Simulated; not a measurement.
# Li_Mg in MgO (Fm-3m), charge −1, part 2 of 2

One charge state (−1) of a substitutional impurity in MgO (Fm-3m), run in a cell of 54 host atoms with 1 Mg taken out and 1 Li put in.

Plane-wave PAW DFT, r2SCAN; relaxation and single points of a defect supercell at fixed charge in a uniform background.

So far: The structure; Relaxing the atoms, r2SCAN.

### 3. Single point

Level of this step: plane-wave PAW DFT, r2SCAN; single point of a charged defect supercell on the structure relaxed with r2SCAN; PAW set soft_1.

The relaxed structure is kept and the sampling changed to a 2×2×2 shifted mesh. This run also reports how far each state near the gap is spread.

The sampling is now a 2×2×2 shifted mesh.

Contents of qm1.point/input.yaml:

```yaml
crystal:
  checkpoint: "../qm1.relax.run"
  host: checkpoint
total_charge: -1
basis:
  ecutwfc: 500
  xc_grid: 2
hamiltonian:
  xc: r2scan
  pseudopotentials: { kind: paw, paw: { folder: soft_1 } }
kpoints:
  mp_grid: { grid: [2, 2, 2], shift: [0.5, 0.5, 0.5] }
scf:
  occupations: { method: fermi_dirac, width: 0.01 }
  max_iter: 100
output:
  forces: true
  eigenvalues: true
  charged_corrections:
    epsilon: 3.24
    static_epsilon: 10.37
    defect_position: [0.666667, 0.666667, 0.333333]
  eigenstates: { localisation: true }
  populations: true
  band_densities: [{ bands: [v1, v1] }, { bands: [c1, c1] }]
  write_density: true
  write_potential: true
  volumetric_format: npy
  elf: true
checkpoint:
  read: "../qm1.relax.run"
  write: "../qm1.point.run"
  compress: false
  write_wavefunctions: false
  write_every: 100000
```

The run is started by

```bash
$ dft run input.yaml --threads 4 --pin off --max-ram 7536MiB --backend cpu --events-out ev --progress --plain --runs-dir out
```

Numbers of over 12 decimals in the logs are rounded to 6 here.

Log:

```text
[...]
crystal.checkpoint: the structure is that of <dir>, a `relax` run, at its step 5: its result, under r2scan at a charge of -1 e; 54 atoms read, 0 with a starting moment; crystal.structure_sha256 for this input is
[...]
Crystal: 54 atoms, lattice volume = 502.776 Å³
Basis set: ecut = 500 eV, 12675 PW (Γ), exchange–correlation on 144×144×144 points (8 copies of the dense FFT grid, shifted against one another)
Bands: 267, of which v1, the nominal top of the filled ones, is band 213 counted from 1 (212 counted from 0)
Symmetry: 1 space group operations
[...]
k-points: 4 of 8 (time reversal used)
[...]
Stability of the state it starts from, as read at its close in the unpolarized treatment: not read negative (Ritz values of 1 − χ₀K, real part plus size of imaginary part, from 0.97 to 1.2, by its mixing steps under no symmetry)
[...]
SCF iter   6: F=-65722.160882 eV  HF=-65722.160882 eV  |F-HF|=2.24e-8  |Δ(HF+E_count)|=   2.70e-8  Δρ=3.81e-6  dr2=4.13e-8  dr2_τ=6.30e-9  ethr=2.35e-11  ⟨swp⟩=10.5  Hψ=6682  notcnv=0
SCF 1 converged in 6 iterations: F = -65722.160882 eV  dr2 = 4.13e-8
[...]
SCF converged after 6 iterations
Free energy (F): -65722.160882 eV
[...]
Internal energy: -65722.160882 eV  (E = F + TS)
E sigma→0 (E₀):  -65722.160882 eV
Fermi energy:    10.569742 eV
[...]
--- Forces (eV/Å), atoms counted from 1 ---
  atom   1  Mg    -0.00131056     0.00059057     0.00469562
  atom   2  O     -0.00053621    -0.00023732     0.00108078
  [... 25 atoms left out ...]
  atom  28  O      0.00200096     0.00298979     0.02055691
  [... 3 atoms left out ...]
  atom  32  O      0.00297517     0.02059149     0.00239827
  atom  33  Mg    -0.00062417    -0.00222240    -0.00218312
  atom  34  O     -0.02047882    -0.00219266    -0.00233290
  [... 9 atoms left out ...]
  atom  44  O      0.02094753     0.00347609     0.00205821
  atom  45  Mg    -0.00215979    -0.00118325    -0.00173365
  atom  46  O     -0.00285760    -0.02080853    -0.00096163
  [... 2 atoms left out ...]
  atom  49  Mg    -0.00052325    -0.00121975    -0.00183540
  atom  50  O     -0.00220872    -0.00125965    -0.02078923
  atom  51  Li    -0.00061381    -0.00050219    -0.00073645
  [... 3 atoms left out ...]
  max |Σ_I F_I| component: 1.55e-2 eV/Å
--- Charged-cell corrections in eV (Makov–Payne, q = -1.000 e, ε = 3.240 of the electrons, 10.370 with the ions) ---
[...]
E_corr1          = +0.807157  (monopole, q²α_M/2εL)
  F Makov-Payne    = n/a  (the rows are of the electrons' constant alone; dft place-levels tells what screens the charge)
[...]
--- Band table (eV) ---
[...]
[... further k-points left out ...]
--- Löwdin populations: 54 sites ---
  site symbol       q [e]
     0     Mg      8.4412
     1      O      7.4290
  [... 25 atoms left out ...]
    27      O      7.4227
  [... 3 atoms left out ...]
    31      O      7.4227
    32     Mg      8.4352
    33      O      7.4227
  [... 9 atoms left out ...]
    43      O      7.4227
    44     Mg      8.4352
    45      O      7.4227
  [... 2 atoms left out ...]
    48     Mg      8.4352
    49      O      7.4227
    50     Li      2.3217
  [... 3 atoms left out ...]
  spilling = 0.008789 (of n_electrons = 426.000000)
--- Band densities, each state counted as filled ---
  window                                       electrons  max residual (eV)  cut levels
  bands: [v1, v1]                               2.000000             1.2e-9           1
  bands: [c1, c1]                               2.000000             2.0e-4           0
```

Elapsed: 47 s, on 4 threads of Intel Xeon Platinum 8259CL at 2.50GHz (Skylake/Cascade Lake), shared host; peak memory 3.5 GiB; 3 min of CPU time.

Under r2SCAN at a 2×2×2 shifted mesh the largest force component on this structure is 0.02 eV/Å.

From eigenstates.tsv, first k-point; energies on the run's zero. The participation number counts the atoms that a state is spread over, of 54; bands count from 0.

| spin | band | energy (eV) | occupation | participation | largest share on | share |
| --- | --- | --- | --- | --- | --- | --- |
| both | 207 | 7.075 | 2.00 | 24.1 | O10 | 0.07 |
| both | 208 | 7.111 | 2.00 | 21.5 | O28 | 0.08 |
| both | 209 | 7.293 | 2.00 | 11.5 | O28 | 0.14 |
| both | 210 | 7.293 | 2.00 | 11.5 | O32 | 0.18 |
| both | 211 | 7.488 | 2.00 | 25.7 | O28 | 0.07 |
| both | 212 | 7.488 | 2.00 | 25.7 | O44 | 0.07 |
| both | 213 | 13.645 | 0.00 | 53.4 | O6 | 0.02 |
| both | 214 | 15.554 | 0.00 | 53.0 | O8 | 0.02 |
| both | 215 | 16.277 | 0.00 | 50.4 | O22 | 0.03 |
| both | 216 | 16.277 | 0.00 | 50.4 | O36 | 0.03 |
| both | 217 | 16.296 | 0.00 | 48.3 | O6 | 0.04 |

Under r2SCAN at the first k-point of a 2×2×2 shifted mesh, the highest filled state is spread over 26 of 54 atoms, and the lowest empty one, 6.16 eV above it, is spread over 53 of 54 atoms.

Löwdin populations of the atoms near the centre, and their excess over far atoms of the same element, which can also hold differences between inequivalent host sites (the log counts sites from 0):

| atom | distance from the centre (Å) | electrons | excess |
| --- | --- | --- | --- |
| Li51 | 0.00 | 2.322 | - |
| O32 | 2.15 | 7.423 | -0.006 |
| O44 | 2.15 | 7.423 | -0.006 |
| O28 | 2.16 | 7.423 | -0.006 |
| O50 | 2.16 | 7.423 | -0.006 |
| O34 | 2.16 | 7.423 | -0.006 |
| O46 | 2.16 | 7.423 | -0.006 |
| Mg49 | 2.93 | 8.435 | -0.005 |

Smooth density of the highest filled band in the ac plane at fractional y = 0.667, through the centre, with atoms of Mg and Li within 0.45 Å of it.

Ten steps, logarithmic in the rise over the least value, from '0' (-0.06 × 1e-3 Å⁻³) to '9' (2.89 × 1e-3 Å⁻³), each cell a mean:
```
3045554342345554543344434
4445666433345665433456654
4554566534434666444446664
4664356644553455445534564
4666445545665445446653444
3566654444666444446664333
3456654133455433445665423
4334444345344444553344333
3334454354456765443344443
3334565434467887553356654
3433566545667998766546664
4554356546777899778754664
4665444447898788789985444
3566544346899877679997533
4455543345788877657898644
6444344454567766545777654
4344455454468886467688764
3345566533368998666789985
4444566533447999777789986
4554356544554789778877886
4566434445665467779987666
3566543334666445568987554
4355543233555433456777544
5444433343333334544555445
```
Columns run along a (8.9 Å), rows up along c (8.9 Å). Atoms in or near the plane, at fractional coordinates: Mg at (0.00, 0.00), Mg at (0.00, 0.33), Mg at (0.00, 0.67), Mg at (0.33, 0.00), Mg at (0.34, 0.33), Mg at (0.34, 0.66), Mg at (0.67, 0.00), Li at (0.67, 0.33), Mg at (0.67, 0.66).

Smooth density of the lowest empty band in the ac plane at fractional y = 0.667, through the centre, with atoms of Mg and Li within 0.45 Å of it.

Ten steps, logarithmic in the rise over the least value, from '0' (0.90 × 1e-3 Å⁻³) to '9' (5.29 × 1e-3 Å⁻³), each cell a mean:
```
8789999888799998887898987
8899999987899899888998898
9999999999999989999999889
9999999999999999999999999
9999999999889999999999999
9999999999888998999899988
8899998778888987789999978
9899998898898987987999989
9889999788788887887899988
8789988877788888777898898
9999988888888878888998889
9999998888888877788899889
9989999998888777777889999
9998999888877765566788888
7899998777887753405678877
9799998798787761870678879
8789999888688763473577877
7789999987788776424677788
8999988999898877766777788
9999999999999888777788888
9889999999889998887788888
8888999889888987788888877
7899998788988987878888878
9799998898899987997888879
```
Columns run along a (8.9 Å), rows up along c (8.9 Å). Atoms in or near the plane, at fractional coordinates: Mg at (0.00, 0.00), Mg at (0.00, 0.33), Mg at (0.00, 0.67), Mg at (0.33, 0.00), Mg at (0.34, 0.33), Mg at (0.34, 0.66), Mg at (0.67, 0.00), Li at (0.67, 0.33), Mg at (0.67, 0.66).

ELF in the ac plane at fractional y = 0.667, through the centre, with atoms of Mg and Li within 0.45 Å of it. It is the smooth field of the valence electrons, not physical close to the nuclei.

Values, 13 rows by 16 columns, each cell a mean:
```
0.25 0.16 0.09 0.15 0.12 0.23 0.26 0.06 0.15 0.10 0.20 0.27 0.09 0.12 0.12 0.16
0.06 0.07 0.09 0.24 0.19 0.06 0.07 0.06 0.19 0.25 0.08 0.07 0.06 0.13 0.26 0.12
0.08 0.24 0.19 0.07 0.07 0.06 0.18 0.24 0.09 0.07 0.06 0.12 0.26 0.13 0.06 0.07
0.20 0.11 0.16 0.06 0.23 0.22 0.12 0.15 0.09 0.17 0.25 0.15 0.14 0.13 0.09 0.27
0.23 0.18 0.07 0.09 0.16 0.20 0.26 0.06 0.10 0.11 0.22 0.26 0.09 0.09 0.08 0.22
0.12 0.08 0.09 0.26 0.15 0.10 0.13 0.05 0.20 0.20 0.08 0.14 0.06 0.15 0.26 0.10
0.08 0.20 0.13 0.11 0.12 0.07 0.16 0.15 0.08 0.12 0.06 0.10 0.19 0.10 0.12 0.10
0.12 0.16 0.21 0.06 0.17 0.18 0.11 0.21 0.09 0.05 0.23 0.07 0.19 0.14 0.08 0.21
0.22 0.13 0.07 0.06 0.21 0.18 0.23 0.06 0.06 0.08 0.82 0.58 0.04 0.06 0.08 0.25
0.21 0.12 0.10 0.23 0.11 0.17 0.20 0.06 0.19 0.14 0.11 0.23 0.03 0.14 0.19 0.11
0.07 0.12 0.09 0.18 0.18 0.07 0.11 0.10 0.13 0.19 0.07 0.08 0.11 0.09 0.19 0.12
0.08 0.21 0.22 0.06 0.10 0.09 0.15 0.26 0.09 0.08 0.12 0.09 0.24 0.14 0.05 0.13
0.22 0.10 0.10 0.06 0.26 0.21 0.16 0.09 0.07 0.18 0.23 0.22 0.08 0.10 0.10 0.26
```
Columns run along a (8.9 Å), rows up along c (8.9 Å). Atoms in or near the plane, at fractional coordinates: Mg at (0.00, 0.00), Mg at (0.00, 0.33), Mg at (0.00, 0.67), Mg at (0.33, 0.00), Mg at (0.34, 0.33), Mg at (0.34, 0.66), Mg at (0.67, 0.00), Li at (0.67, 0.33), Mg at (0.67, 0.66).

From the caveats of place-levels on the r2SCAN run of this state at a 2×2×2 shifted mesh, each cut to its opening words:

- charge −1: it parts from the run at its places by a charge that spreads by about 2.6 Å along one vector (1.3 Å or more is wide), by its potential at epsilon 3.24, taken [...]
- charge −1: its alignment with the host at atomic sites is doubtful: the cell is too small to show whether the defect's potential has decayed: take a larger one

### 4. Summary of results

* charge: −1
* total moment: none, the run has no spin polarisation
* energy gained in the first finished relaxation of this state as set up: 1.06 eV, from the randomly displaced start
* largest displacement from the ideal sites: 0.05 Å
* neighbours of Li51: O 2.16, O 2.16, O 2.16, O 2.16, O 2.16, O 2.16 Å
* move of Li51 off its site: 0.00 Å
* highest filled state at the first k-point: spread over 26 of 54 atoms
* lowest empty state at the first k-point: 6.16 eV above it, spread over 53 of 54 atoms

At charge −1 the cell relaxes by 1.06 eV from its start (a figure that depends in part on that start) in its first finished relaxation; after the last one (r2SCAN) atoms stand up to 0.05 Å from the ideal sites; at the first k-point the highest filled state is spread over 26 of 54 atoms and the lowest empty one lies 6.16 eV above it. place-levels (r2SCAN) holds charge −1 at 0 μB, and puts (0/−1) at 0.20 eV above the valence top, with a gap of 5.68 eV. The energy fell by 1.063 eV from the randomly displaced start; against the sites as typed, O32 ends farthest off, by 0.05 Å, once the mean shift is taken out. Against a neutral run at the same places, place-levels reads the difference in charge as wide (2.58 Å where it is widest against the cell, wide from 1.26 Å); the carrier so read can be that of either run. Keep in mind: the images are only 8.9 Å apart; r2SCAN makes the gap too small and tends to spread out bound carriers.

[Logs are printed without paths, hosts, clocks, repeated set-up lines and the standing remarks that a program may print on its own settings, such as how far it seeks lower states.]

[Hosts, paths, dates, database ids (printed as entryN), source tags and the programs' standing remarks are cut or masked in the printed files.]

[A defect's name tells the site on which it was built; relaxed atoms can leave that site.]

[For some hosts the program warned that the k-mesh of the response run may be too coarse for force constants and the static dielectric constant; such warnings are not shown here.]
